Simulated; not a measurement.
# Charge state −1 of Cl_i (6-fold void) in YWClO4 (C2/m), part 2 of 2

One charge state (−1) of a self-interstitial in YWClO4 (C2/m), run in a cell of 56 host atoms with 1 Cl put in.

Plane-wave PAW DFT, PBEsol and r2SCAN; relaxation and single points of a defect supercell at fixed charge in a uniform background.

So far: The starting structure; Relaxation, PBEsol.

## (2) Relaxation, PBEsol (continued)

Level of this step: plane-wave PAW DFT, PBEsol; relaxation of all atoms of a defect supercell at fixed charge in a uniform background; PAW set soft_1.

Relaxation path:

```csv
step,energy less that of the first step (eV),largest force component (eV/Å)
1,0.0000,5.0337
2,-2.8669,1.1062
3,-3.5866,0.6021
4,-3.8594,0.4578
5,-3.9601,0.2530
6,-3.9763,0.2197
7,-3.9865,0.2277
8,-4.0007,0.1177
9,-4.0044,0.0618
10,-4.0058,0.0280
11,-4.0064,0.0171
12,-4.0067,0.0149
13,-4.0069,0.0113
14,-4.0074,0.0157
```

The atoms that moved most (Å, from the sites as typed, ahead of the random displacement, the mean shift of all atoms taken out):

```csv
atom,dx,dy,dz,length
Cl57,0.648,0.063,-0.121,0.662
O49,0.111,0.595,0.010,0.605
Cl22,-0.008,-0.573,-0.120,0.586
O29,-0.004,0.371,-0.134,0.394
Cl18,-0.029,-0.280,0.090,0.295
O28,-0.043,0.209,0.059,0.222
O45,-0.110,0.009,-0.122,0.164
W9,-0.112,0.022,0.113,0.160
```

The largest force component ends at 0.0157 eV/Å, within the tolerance of 0.02 eV/Å. The energy fell by 4.01 eV, counted from the randomly displaced start.

Neighbours of Cl57 at the end:

```csv
atom,distance (Å)
W9,2.459
O49,2.792
O29,2.885
O41,3.004
O28,3.008
Cl22,3.035
O46,3.067
Cl18,3.135
O56,3.149
```

## (3) Single point

Defect states can disperse in a cell of this size, so the energy is taken again at a 2×2×2 shifted mesh, on the relaxed structure. This run also reports how far each state near the gap is spread.

The sampling is now a 2×2×2 shifted mesh.

File qm1.point/input.yaml:

```yaml
crystal:
  checkpoint: "../qm1.relax.run"
  host: checkpoint
total_charge: -1
basis:
  ecutwfc: 420
  xc_grid: 2
hamiltonian:
  xc: pbesol
  pseudopotentials: { kind: paw, paw: { folder: soft_1 }, xc_functional: pbe }
kpoints:
  mp_grid: { grid: [2, 2, 2], shift: [0.5, 0.5, 0.5] }
scf:
  occupations: { method: fermi_dirac, width: 0.01 }
  max_iter: 80
output:
  forces: true
  eigenvalues: true
  charged_corrections:
    epsilon: [[3.76, 0.0, 0.07], [0.0, 3.38, 0.0], [0.07, 0.0, 3.7]]
    static_epsilon: [[9.63, 0.0, -0.08], [0.0, 8.78, 0.0], [-0.08, 0.0, 8.85]]
    defect_position: [0.383192, 0.61277, 0.876004]
  eigenstates: { localisation: true }
  populations: true
  band_densities: [{ bands: [v1, v1] }, { bands: [c1, c1] }]
  write_density: true
  write_potential: true
  volumetric_format: npy
checkpoint:
  read: "../qm1.relax.run"
  write: "../qm1.point.run"
  compress: false
  write_wavefunctions: false
  write_every: 100000
```

Run with:

```sh
$ dft run input.yaml --threads 4 --pin off --max-ram 7536MiB --backend cpu --events-out ev --progress --plain --runs-dir out
```

Numbers of over 12 decimals in the logs are rounded to 6 here.

Output:

```text
[...]
crystal.checkpoint: the structure is that of <dir>, a `relax` run, at its step 14: its result, under pbesol at a charge of -1 e; 57 atoms read, 0 with a starting moment; crystal.structure_sha256 for this input is
[...]
Crystal: 57 atoms, lattice volume = 962.033 Å³
Basis set: ecut = 420 eV, 18833 PW (Γ), exchange–correlation on 144×144×180 points (8 copies of the dense FFT grid, shifted against one another)
Bands: 285, of which v1, the nominal top of the filled ones, is band 228 counted from 1 (227 counted from 0)
Symmetry: 1 space group operations
[...]
k-points: 4 of 8 (time reversal used)
[...]
Stability of the state it starts from, as read at its close in the unpolarized treatment: not read negative (Ritz values of 1 − χ₀K, real part plus size of imaginary part, from 1.0 to 1.1, by its mixing steps under no symmetry)
[...]
iter 1 solved again at ethr=1.62e-7 eV; its pass at ethr=3.10e-3 eV (dr2=7.37e-4 eV) is discarded
[...]
SCF iter   6: F=-139974.111658 eV  HF=-139974.111658 eV  |F-HF|=2.90e-8  |Δ(HF+E_count)|=   1.42e-8  Δρ=3.07e-6  dr2=9.65e-8  ethr=2.19e-11  ⟨swp⟩=7.5  Hψ=7253  notcnv=0
SCF 1 converged in 6 iterations: F = -139974.111658 eV  dr2 = 9.65e-8
[...]
SCF converged after 6 iterations
Free energy (F): -139974.111658 eV
[...]
Internal energy: -139974.111658 eV  (E = F + TS)
E sigma→0 (E₀):  -139974.111658 eV
Fermi energy:    7.314905 eV
[...]
--- Forces (eV/Å), atoms counted from 1 ---
  atom   1  Y      0.00935470    -0.00356772    -0.00519939
  atom   2  Y      0.01420178     0.00456013    -0.00135911
  [... 6 atoms left out ...]
  atom   9  W      0.09912384    -0.02972142     0.05113702
  [... 6 atoms left out ...]
  atom  16  W     -0.00592232    -0.02165233    -0.00236270
  [... 1 atom left out ...]
  atom  18  Cl     0.02789057    -0.00630990    -0.01080746
  [... 3 atoms left out ...]
  atom  22  Cl    -0.00242162     0.00508022    -0.00158530
  [... 5 atoms left out ...]
  atom  28  O     -0.00196676     0.00371501    -0.00484381
  atom  29  O     -0.01146194     0.01185047    -0.01233368
  [... 8 atoms left out ...]
  atom  38  O      0.00155327    -0.00489443    -0.01393215
  [... 10 atoms left out ...]
  atom  49  O      0.00213761    -0.00323949    -0.00048682
  [... 6 atoms left out ...]
  atom  56  O      0.01624596     0.01615149    -0.00740122
  atom  57  Cl    -0.04658059    -0.00194826     0.00943264
  max |Σ_I F_I| component: 6.06e-5 eV/Å
[...]
F Makov-Payne    = n/a  (the rows are of the electrons' constant alone; dft place-levels tells what screens the charge)
[...]
--- Band table (eV) ---
[...]
[... further k-points left out ...]
--- Löwdin populations: 57 sites ---
  site symbol       q [e]
     0      Y      9.9318
     1      Y      9.9457
  [... 6 atoms left out ...]
     8      W     12.2533
  [... 6 atoms left out ...]
    15      W     12.1983
  [... 1 atom left out ...]
    17     Cl      7.3352
  [... 3 atoms left out ...]
    21     Cl      7.3291
  [... 5 atoms left out ...]
    27      O      6.5793
    28      O      6.5852
  [... 8 atoms left out ...]
    37      O      6.5896
  [... 10 atoms left out ...]
    48      O      6.5617
  [... 6 atoms left out ...]
    55      O      6.5472
    56     Cl      7.4105
  spilling = 0.004810 (of n_electrons = 456.000000)
--- Band densities, each state counted as filled ---
  window                                       electrons  max residual (eV)  cut levels
  bands: [v1, v1]                               2.000000            8.0e-10           0
  bands: [c1, c1]                               2.000000             4.8e-5           0
```

It took 91 s on 4 threads of Arm Neoverse V1, shared host; peak memory 4.9 GiB.

Under PBEsol at a 2×2×2 shifted mesh the largest force component on this structure is 0.10 eV/Å.

From eigenstates.tsv, first k-point; energies on the run's zero. The participation number counts the atoms that a state is spread over, of 57; bands count from 0.

```csv
spin,band,energy (eV),occupation,participation,largest share on,share
both,222,5.007,2.00,8.9,Cl24,0.19
both,223,5.124,2.00,6.9,Cl19,0.22
both,224,5.311,2.00,8.7,Cl57,0.25
both,225,5.367,2.00,7.6,Cl21,0.19
both,226,5.484,2.00,3.1,Cl57,0.54
both,227,5.979,2.00,3.2,Cl57,0.50
both,228,8.796,0.00,8.6,W9,0.31
both,229,8.840,0.00,18.1,W11,0.12
both,230,8.895,0.00,23.4,W11,0.09
both,231,8.980,0.00,20.1,W9,0.11
both,232,9.085,0.00,18.2,W11,0.16
```

Under PBEsol at the first k-point of a 2×2×2 shifted mesh, the highest filled state is spread over 3 of 57 atoms, and the lowest empty one, 2.82 eV above it, is spread over 9 of 57 atoms.

Valence electrons by atom (Löwdin), nearest atoms first, with the excess over far atoms of the same element, which can also hold differences between inequivalent host sites (the log counts sites from 0):

```csv
atom,distance from the centre (Å),electrons,excess
Cl57,0.66,7.410,0.043
O56,2.70,6.547,-0.025
Cl18,2.86,7.335,-0.032
O28,2.87,6.579,0.007
W9,2.94,12.253,0.058
W16,2.96,12.198,0.003
O29,3.01,6.585,0.013
Cl22,3.10,7.329,-0.038
```

Smooth density of the highest filled band in the ac plane at fractional y = 0.613, through the centre, with atoms of Y and Cl and O within 0.45 Å of it.

Ten steps, logarithmic in the rise over the least value, from '_' (0.00 Å⁻³) to '@' (0.52 Å⁻³), each cell a mean:
```
____....__::++####==%%@@##==..__________________________
::..==++--..++%%@@%%%%@@%%**--__..::......________..::--
**++**%%##----**@@@@****##++--__..--::::::..______::--++
####++####++..::++**==..::::..____....__....______..--++
++**----++==::__..::..______________________________::==
::::..__......________________________________________..
________________________________________________________
________________________________________________________
________________________________________________________
________________________________________________________
________________________________________________________
________________________________________________________
________________________________________________________
________________________________________________________
________________________________________________________
________________________________________________________
________________________________________________________
________________________________________________________
______________________......____________________________
____________________..--====::__________________________
______________________--****--..________________________
____________________..++####::__________________________
__________________....::==++--..________________________
__________..::::..--++++--..____________________________
```
Columns run along a (10.0 Å), rows up along c (12.5 Å). Atoms in or near the plane, at fractional coordinates: Y at (0.94, 0.56), Cl at (0.12, 0.37), Cl at (0.08, 0.85), O at (0.65, 0.88), O at (0.67, 0.64), O at (0.45, 0.13), O at (0.42, 0.59), Cl at (0.35, 0.92).

Smooth density of the lowest empty band in the ac plane at fractional y = 0.613, through the centre, with atoms of Y and Cl and O within 0.45 Å of it.

Ten steps, logarithmic in the rise over the least value, from '0' (0.00 × 1e-2 Å⁻³) to '9' (4.81 × 1e-2 Å⁻³), each cell a mean:
```
0011112343210000123321111111
0011112454332100125531000000
0011101222565310013420000000
1101100001454321134243200000
0000000000122223479755410000
1000000000001112478855410111
1111000000000000123355310122
2233201210000100022221100122
1235413552125432112542000122
2123314664468743322332122245
3111101443365443333222234534
0000000010011012333222223431
0000000000000000233321111210
0001210000000000134310000000
0111331000000000013211000000
0010121000000000122455310000
0000000000000001368766410011
1100000000000001258853310122
2210000011111100123332100223
2210000111244210001210000233
2245414675257510013442000133
3456626999636521122332111144
5555415898622322222222223324
2333211354210011122221122331
```
Columns run along a (10.0 Å), rows up along c (12.5 Å). Atoms in or near the plane, at fractional coordinates: Y at (0.94, 0.56), Cl at (0.12, 0.37), Cl at (0.08, 0.85), O at (0.65, 0.88), O at (0.67, 0.64), O at (0.45, 0.13), O at (0.42, 0.59), Cl at (0.35, 0.92).

Valence density in the ac plane at fractional y = 0.613, through the centre, with atoms of Y and Cl and O within 0.45 Å of it. It is the smooth field of the valence electrons, not physical close to the nuclei.

Ten steps, logarithmic in the rise over the least value, from '_' (0.0 e/Å³) to '@' (6.2 e/Å³), each cell a mean:
```
------::....--++**##****==::....--====--::..____....::::
++++++==--::--++##****##++--..::==####**==::______..::--
**####**++--::==++**##**++--::::==##%%%%**--..____..::==
**##**##**==::::--==++==--::..::--++####++--::..__..::==
==++****++--::..__..............--**%%%%##++::::......::
..::------::..________________..--++##%%##++----::::....
......::....__________________..--++**##**==----::::....
..::--==--::......::----::......==**%%%%**==::::::--::::
====++**++==--::--==**####++::..::++##%%**==::::==******
**====++++==--::--++%%@@@@##==::..::======--::::++##%%%%
##==------::::..::--**%%%%##==::..__..........::==**%%%%
++--::......______..::======::........______....::--++++
--======--....________........::------::..____......::::
==++******==::..____________..--++####++--..________..::
==**##**##**==::____________..--++##%%**==::..______..::
--++****##**==::______________::==**##**++--....______..
..--==++++==--..______________..--**%%%%##++--::::..____
__....::::::..________________..--++%%@@%%**==----::..__
__..........________........__..::==**##**++------::....
..::--==--::......::--++++++--..::==**####++--::::--::::
==--==++++==--::::--++##@@%%**--::--**####++--::==++****
##====++++==--::::--==##@@@@##==::::--====--::::++##%%%%
##++--::::::::::------==++**++--................==**##%%
++--::......::--==++==--::::::..........______....--++++
```
Columns run along a (10.0 Å), rows up along c (12.5 Å). Atoms in or near the plane, at fractional coordinates: Y at (0.94, 0.56), Cl at (0.12, 0.37), Cl at (0.08, 0.85), O at (0.65, 0.88), O at (0.67, 0.64), O at (0.45, 0.13), O at (0.42, 0.59), Cl at (0.35, 0.92).

## (4) Levels and charges at this geometry, r2SCAN

r2SCAN on the same structure is run to see how far the result rests on the functional, though not on the errors that semilocal functionals share; the sampling changes too, to one point at (¼, ¼, ¼), so differences hold both changes. This run also reports how far each state near the gap is spread.

The sampling is now one point at (¼, ¼, ¼).

qm1.r2scan/input.yaml, as its differences from qm1.point/input.yaml of step 3:

```diff
@@ -5,9 +5,9 @@
 basis:
-  ecutwfc: 420
+  ecutwfc: 500
   xc_grid: 2
 hamiltonian:
-  xc: pbesol
-  pseudopotentials: { kind: paw, paw: { folder: soft_1 }, xc_functional: pbe }
+  xc: r2scan
+  pseudopotentials: { kind: paw, paw: { folder: soft_1 } }
 kpoints:
-  mp_grid: { grid: [2, 2, 2], shift: [0.5, 0.5, 0.5] }
+  mp_grid: { grid: [1, 1, 1], shift: [0.25, 0.25, 0.25] }
 scf:
@@ -29,4 +29,3 @@
 checkpoint:
-  read: "../qm1.relax.run"
-  write: "../qm1.point.run"
+  write: "../qm1.r2scan.run"
   compress: false
```

Output:

```text
[...]
Crystal: 57 atoms, lattice volume = 962.033 Å³
Basis set: ecut = 500 eV, 24433 PW (Γ), exchange–correlation on 150×160×192 points (8 copies of the dense FFT grid, shifted against one another)
Bands: 285, of which v1, the nominal top of the filled ones, is band 228 counted from 1 (227 counted from 0)
Symmetry: 1 space group operations
[...]
k-points: 1
[...]
SCF iter   1: F=—  HF=-142103.565319 eV  |F-HF|=—  |Δ(HF+E_count)|=         —  Δρ=8.64e-2  dr2=1.25e2  dr2_τ=9.27e0  ethr=3.10e-3  ⟨swp⟩=6.0  Hψ=997  notcnv=0  defer=31
[...]
SCF iter  13: F=-142079.164013 eV  HF=-142079.164013 eV  |F-HF|=2.88e-8  |Δ(HF+E_count)|=   1.63e-7  Δρ=2.31e-6  dr2=5.04e-8  dr2_τ=5.23e-9  ethr=2.19e-11  ⟨swp⟩=17.0  Hψ=2331  notcnv=0
SCF 1 converged in 13 iterations: F = -142079.164013 eV  dr2 = 5.04e-8
[...]
SCF converged after 13 iterations
[...]
atom  56  O      0.03739558     0.00853960     0.34106720
  atom  57  Cl    -0.07125215    -0.03179945     0.02850779
  max |Σ_I F_I| component: 1.19e-3 eV/Å
[...]
--- Band table (eV) ---
[...]
--- Löwdin populations: 57 sites ---
  site symbol       q [e]
     0      Y      9.8112
     1      Y      9.8265
  [... 6 atoms left out ...]
     8      W     12.1254
  [... 6 atoms left out ...]
    15      W     12.0772
  [... 1 atom left out ...]
    17     Cl      7.3773
  [... 3 atoms left out ...]
    21     Cl      7.3713
  [... 5 atoms left out ...]
    27      O      6.6287
    28      O      6.6358
  [... 8 atoms left out ...]
    37      O      6.6410
  [... 10 atoms left out ...]
    48      O      6.6099
  [... 6 atoms left out ...]
    55      O      6.5942
    56     Cl      7.4450
  spilling = 0.004751 (of n_electrons = 456.000000)
--- Band densities, each state counted as filled ---
  window                                       electrons  max residual (eV)  cut levels
  bands: [v1, v1]                               2.000000            8.1e-10           0
  bands: [c1, c1]                               2.000000             2.3e-4           0
[key lines of the parts left out:]
Free energy (F): -142079.164013 eV
Fermi energy:    7.339029 eV
```

Elapsed: 47 s, on 4 threads; peak memory 2.4 GiB; 3 min of CPU time.

Under r2SCAN at one point at (¼, ¼, ¼) the largest force component on this structure is 0.35 eV/Å, so it isn't at rest in these settings.

Under r2SCAN at one point at (¼, ¼, ¼), the highest filled state is spread over 3 of 57 atoms, and the lowest empty one, 3.21 eV above it, is spread over 7 of 57 atoms.

Smooth density of the highest filled band in the ac plane at fractional y = 0.613, through the centre, with atoms of Y and Cl and O within 0.45 Å of it.

Ten steps, logarithmic in the rise over the least value, from '0' (0.00 Å⁻³) to '9' (0.51 Å⁻³), each cell a mean:
```
0111025774897410000000000000
2145315898898630121110000123
6568733699667530132221000235
7757751256412210011011000135
5643542012100000000000000024
2210111000000000000000000001
0000000000000000000000000000
0000000000000000000000000000
0000000000000000000000000000
0000000000000000000000000000
0000000000000000000000000000
0000000000000000000000000000
0000000000000000000000000000
0000000000000000000000000000
0000000000000000000000000000
0000000000000000000000000000
0000000000000000000000000000
0000000000000000000000000000
0000000000011100000000000000
0000000000135420000000000000
0000000000036631000000000000
0000000000157720000000000000
0000000001124531000000000000
0000012213553100000000000000
```
Columns run along a (10.0 Å), rows up along c (12.5 Å). Atoms in or near the plane, at fractional coordinates: Y at (0.94, 0.56), Cl at (0.12, 0.37), Cl at (0.08, 0.85), O at (0.65, 0.88), O at (0.67, 0.64), O at (0.45, 0.13), O at (0.42, 0.59), Cl at (0.35, 0.92).

From the caveats of place-levels on the PBEsol run of this state at a 2×2×2 shifted mesh, each cut to its opening words:

- charge −1: it parts from the run at its places by a charge that spreads by about 2.2 Å along one vector (1.7 Å or more is wide), by its potential at epsilon [[3.76, 0, [...]
- charge −1: the far atoms show a dipole or second moment of the defect's charge, for which the correction takes or leaves out 0.224 eV: further moments aren't read, and [...]
- charge −1: its displacements don't fall off away from the defect: farther atoms stand 0.075 Å off the host's places

## (5) Outcome

| Item | Value |
| --- | --- |
| charge | −1 |
| total moment | none, the run has no spin polarisation |
| energy gained in the first finished relaxation of this state as set up | 4.01 eV, from the start as set up |
| largest displacement from the places given at the start (PBEsol) | 0.66 Å |
| neighbours of Cl57 (PBEsol) | W 2.46, O 2.79, O 2.89, O 3.00, O 3.01, Cl 3.04, O 3.07 Å |
| highest filled state at the first k-point (PBEsol, 2×2×2 shifted mesh) | spread over 3 of 57 atoms |
| lowest empty state at the first k-point (PBEsol, 2×2×2 shifted mesh) | 2.82 eV above it, spread over 9 of 57 atoms |
| highest filled state at the first k-point (r2SCAN, one point at (¼, ¼, ¼)) | spread over 3 of 57 atoms |
| lowest empty state at the first k-point (r2SCAN, one point at (¼, ¼, ¼)) | 3.21 eV above it, spread over 7 of 57 atoms |

What this shows: At charge −1 the cell relaxes by 4.01 eV from its start (a figure that depends in part on that start) in its first finished relaxation; after the last one (PBEsol) atoms stand up to 0.66 Å from the places given at the start; at the first k-point (PBEsol, 2×2×2 shifted mesh) the highest filled state is spread over 3 of 57 atoms and the lowest empty one lies 2.82 eV above it. place-levels (PBEsol) holds charge −1 at 0 μB, and puts (0/−1) at 0.92 eV above the valence top, with a gap of 3.19 eV. The energy fell by 4.007 eV from the randomly displaced start; against the sites as typed, Cl57 ends farthest off, by 0.66 Å, once the mean shift is taken out. Cl57 ends 0.66 Å from where it was put, so the defect's name tells the start alone. Against a neutral run at the same places, place-levels reads the difference in charge as wide (2.21 Å where it is widest against the cell, wide from 1.66 Å); the carrier so read can be that of either run. Limits (PBEsol results): PBEsol makes the gap too small and tends to spread out bound carriers; spin–orbit coupling, which can matter with heavy atoms, is left out.

[Logs are printed without paths, hosts, clocks, repeated set-up lines and the standing remarks that a program may print on its own settings, such as how far it seeks lower states.]

[Hosts, paths, dates, database ids (printed as entryN), source tags and the programs' standing remarks are cut or masked in the printed files.]

[A defect's name tells the site on which it was built; relaxed atoms can leave that site.]

[For some hosts the program warned that the k-mesh of the response run may be too coarse for force constants and the static dielectric constant; such warnings are not shown here.]
